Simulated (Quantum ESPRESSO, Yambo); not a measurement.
# BaS (Fm-3m): Bethe-Salpeter spectra with Yambo, part 2 of 2

Wanted: excitons and ε₂ of BaS (Fm-3m), with cost.

Quantum ESPRESSO 7.5 and Yambo 5.3.0; PBE and many-body steps on it, plane waves. Known limits of the many-body steps: not at the basis limit; bindings not settled in the k mesh.

So far. Step 9 (Finite momentum (q 3)): The lowest state lies at 4.023 eV.

## 12. Empty states on the mesh, 6×6×6 mesh, 90 bands

This step: Quantum ESPRESSO 7.5; DFT, PBE with spin-orbit coupling, plane waves, norm-conserving pseudopotentials.

The input, pw.in:

```
&control
  calculation = 'nscf'
  prefix = 'x'
  outdir = 'o'
  pseudo_dir = 'pseudo'
/
&system
  ibrav = 0
  nat = 2
  ntyp = 2
  ecutwfc = 40.0
  nbnd = 90
  force_symmorphic = .true.
  noncolin = .true.
  lspinorb = .true.
/
&electrons
  conv_thr = 1e-9
  electron_maxstep = 80
  diago_full_acc = .true.
  diago_thr_init = 5e-6
/
ATOMIC_SPECIES
  Ba 137.33 Ba.upf
  S 32.06 S.upf
CELL_PARAMETERS angstrom
  0.0000000000 3.1937500000 3.1937500000
  3.1937500000 0.0000000000 3.1937500000
  3.1937500000 3.1937500000 0.0000000000
ATOMIC_POSITIONS crystal
  Ba 0.0000000000 0.0000000000 0.0000000000
  S 0.5000000000 0.5000000000 0.5000000000
K_POINTS automatic
  6 6 6 0 0 0
```

Started as:

```sh
OMP_NUM_THREADS=1 mpirun -n 4 pw.x -nk 4 -in pw.in > pw.out
```

The job ended after 13 s (4 MPI ranks of Arm Neoverse V2, shared host; peak memory 0.32 GiB; 52 s of CPU time).

Numbers from this step:

| Quantity | Value |
| --- | --- |
| gap | 2.099 eV |
| k of the valence top | 0, 0, 0 |
| k of the conduction bottom | 0, -0.5, -0.5 |
| least direct gap | 2.189 eV |
| k points computed | 16 |
| lowest point of the top converged band, above the valence top | 31.95 eV |

On this mesh the gap is 2.099 eV.

## 13. Conversion and set-up

This step: Yambo 5.3.0; conversion and set-up on PBE with spin-orbit coupling, plane waves, norm-conserving pseudopotentials.

Started as:

```sh
(cd o/x.save; p2y > p2y.log; mv SAVE ../..); yambo > setup.log
```

## 14. k mesh (6×6×6)

This step: Bethe-Salpeter equation on PBE with a scissors shift with spin-orbit coupling, plane waves, norm-conserving pseudopotentials.

The input, bse12.in:

```
optics
bss
bse
em1s
dipoles
rim_cut
RandQpts= 1000000
RandGvec= 1 RL
Chimod= "HARTREE"
BSKmod= "SEX"
BSEmod= "resonant"
BSSmod= "d"
BSENGexx= 30 Ry
BSENGBlk= 4 Ry
% BSEQptR
 1 | 1 |
%
% BSEBands
 13 | 22 |
%
% BEnRange
 0 | 7 | eV
%
% BDmRange
 0.1 | 0.1 | eV
%
BEnSteps= 141
% BLongDir
 1 | 0 | 0 |
%
% BndsRnXs
 1 | 90 |
%
NGsBlkXs= 4 Ry
% LongDrXs
 1 | 1 | 1 |
%
% KfnQP_E
 1.422 | 1.0 | 1.0 |
%
WRbsWF
```

Started as:

```sh
OMP_NUM_THREADS=2 mpirun -n 2 yambo -F bse12.in -J bse12 -C bse12 > bse12.log
```

Numbers from this step:

```yaml
transitions_in_the_window: 5184
direct_gap_of_the_transition_levels: 3.611 eV
lowest_state: 3.244 eV
first_strong_exciton_over_a_fiftieth_of_the_strongest_listed: 3.247 eV
binding_of_the_lowest_state_below_the_direct_gap: 0.3671 eV
coulomb_term_of_one_mesh_cell: 0.3752 eV
```

The binding is 0.98 times the screened Coulomb term of one mesh cell (0.38 eV), so it is not shown settled.

The lowest state lies at 3.244 eV, 0.367 eV under the direct gap.

The ε₂ has structure finer than the step of the table below, so its rows give means over 0.2 eV, whole bins alone (the curve runs from 0 to 7 eV). Peaks (eV: height): BSE 3.75: 2.69, 4.20: 4.22, 5.35: 5.50, 6.15: 9.04, 6.80: 5.62; no electron-hole interaction 4.55: 3.40, 5.15: 3.48, 5.75: 3.99, 6.55: 6.72.

Field along x; broadening 0.1 eV; transition window only. Limits: finite bands, cutoff and mesh; exciton not shown settled in the k mesh. The ε₂ by photon energy; means over each step:

| photon energy (eV) | BSE | no electron-hole interaction |
| --- | --- | --- |
| 0.2 | 0.0211 | 0.0152 |
| 0.4 | 0.0231 | 0.0164 |
| 0.6 | 0.0254 | 0.0177 |
| 0.8 | 0.0282 | 0.0193 |
| 1.0 | 0.0315 | 0.0211 |
| 1.2 | 0.0354 | 0.0231 |
| 1.4 | 0.0403 | 0.0255 |
| 1.6 | 0.0464 | 0.0284 |
| 1.8 | 0.0543 | 0.0319 |
| 2.0 | 0.0650 | 0.0362 |
| 2.2 | 0.0799 | 0.0417 |
| 2.4 | 0.103 | 0.0488 |
| 2.6 | 0.141 | 0.0586 |
| 2.8 | 0.218 | 0.0729 |
| 3.0 | 0.455 | 0.0965 |
| 3.2 | 1.56 | 0.144 |
| 3.4 | 2.20 | 0.300 |
| 3.6 | 2.40 | 0.866 |
| 3.8 | 2.22 | 1.05 |
| 4.0 | 2.18 | 1.48 |
| 4.2 | 3.75 | 1.13 |
| 4.4 | 2.68 | 1.38 |
| 4.6 | 2.69 | 3.04 |
| 4.8 | 3.13 | 2.34 |
| 5.0 | 1.76 | 2.21 |
| 5.2 | 2.60 | 3.14 |
| 5.4 | 5.00 | 1.83 |
| 5.6 | 3.03 | 2.39 |
| 5.8 | 2.80 | 3.50 |
| 6.0 | 5.28 | 2.37 |
| 6.2 | 7.44 | 2.08 |
| 6.4 | 4.09 | 3.24 |
| 6.6 | 3.74 | 6.03 |
| 6.8 | 5.23 | 4.12 |

The window of bands is narrower than in the first exciton run, so this row is not like for like with it.

## 15. The runs together

| run | mesh | transitions | broadening (eV) | direct gap (eV) | lowest state (eV) | binding (eV) | mesh cell's term (eV) | tallest peak (eV) | height |
| --- | --- | --- | --- | --- | --- | --- | --- | --- | --- |
| excitons | 4×4×4 | 4608 | 0.1 | 3.611 | 3.090 | 0.521 | 0.536 | 5.65 | 15.2 |
| levels from G0W0 | 4×4×4 | 2304 | 0.1 | 3.611 | 3.098 | 0.513 | 0.536 | 6.85 | 10.3 |
| beyond Tamm-Dancoff | 4×4×4 | 1536 | 0.1 | 3.611 | 3.104 | 0.507 | 0.536 | 5.70 | 8.22 |
| finite momentum (q 2) | 4×4×4 | 1536 | 0.1 | - | 3.651 | - | - | 6.85 | 8.02 |
| finite momentum (q 3) | 4×4×4 | 1536 | 0.1 | - | 4.023 | - | - | 5.75 | 1.50 |
| RPA with local fields (no direct term) | 4×4×4 | 4608 | 0.1 | 3.611 | - | - | - | 8.20 | 8.29 |
| k mesh (6×6×6) | 6×6×6 | 5184 | 0.1 | 3.611 | 3.244 | 0.367 | 0.375 | 6.15 | 9.04 |

## 16. Summary of results

- excitons: lowest state 3.090 eV (not settled in the k mesh)
- levels from G0W0: lowest state 3.098 eV (not settled in the k mesh)
- beyond Tamm-Dancoff: lowest state 3.104 eV (not settled in the k mesh)
- finite momentum (q 2): lowest state 3.651 eV (not settled in the k mesh)
- finite momentum (q 3): lowest state 4.023 eV (not settled in the k mesh)
- RPA with local fields (no direct term): tallest peak 8.2 eV
- k mesh (6×6×6): lowest state 3.244 eV (not settled in the k mesh)

On the 4×4×4 mesh the lowest exciton lies at 3.090 eV, 0.521 eV below the direct gap; one cell of the mesh carries a screened Coulomb term of 0.54 eV, so this binding is not shown settled. That state is dark or weak; the first strong one lies at 3.096 eV. Bindings below are those of the lowest state. Levels from G0W0, against «excitons (4×4×4)»: the lowest state moves by +0.008 eV (keys changed: BSEBands, BEnRange, BEnSteps, KfnQP_E and the band window). Beyond Tamm-Dancoff, against «excitons (4×4×4)»: the lowest state moves by +0.014 eV (keys changed: BSEBands, BSEmod, BEnRange, BEnSteps and the band window). Finite momentum (q 2), against «excitons (4×4×4)»: the lowest state moves by +0.561 eV (keys changed: BSEBands, BSEQptR, BEnRange, BEnSteps and the band window). Finite momentum (q 3), against «excitons (4×4×4)»: the lowest state moves by +0.933 eV (keys changed: BSEBands, BSEQptR, BEnRange, BEnSteps and the band window). RPA with local fields (no direct term), against «excitons (4×4×4)»: the tallest peak goes from 5.65 eV to 8.20 eV (keys changed: BSKmod, BSSmod and BSHayTrs). k mesh (6×6×6), against «excitons (4×4×4)»: the lowest state moves by +0.153 eV (keys changed: BndsRnXs, NGsBlkXs, BSEBands, BSENGBlk, BEnRange, BEnSteps, the mesh and the band window). A rigid shift treats all transitions alike. In the G0W0 table the openings from the upper filled bands to the empty bands at the same k run from +1.31 to +1.95 eV (median +1.54), where the shift is +1.42 eV, so peaks stand off by such differences. Lines within a few meV of each other can be one level split by numerical noise, or distinct levels. Screening is static and electronic alone, and only transitions inside the band window count.

[Paths, hosts, dates, memory and timing lines, banners, echoed tables and standing remarks are left out of the program output.]

[Logs are printed without paths, hosts, clocks, repeated set-up lines and the standing remarks that a program may print on its own settings, such as how far it seeks lower states.]

[Runs of the session that timed out or met a known fault of the program may be left out.]

[Hosts, paths, dates, database ids (printed as entryN), source tags and the programs' standing remarks are cut or masked in the printed files.]
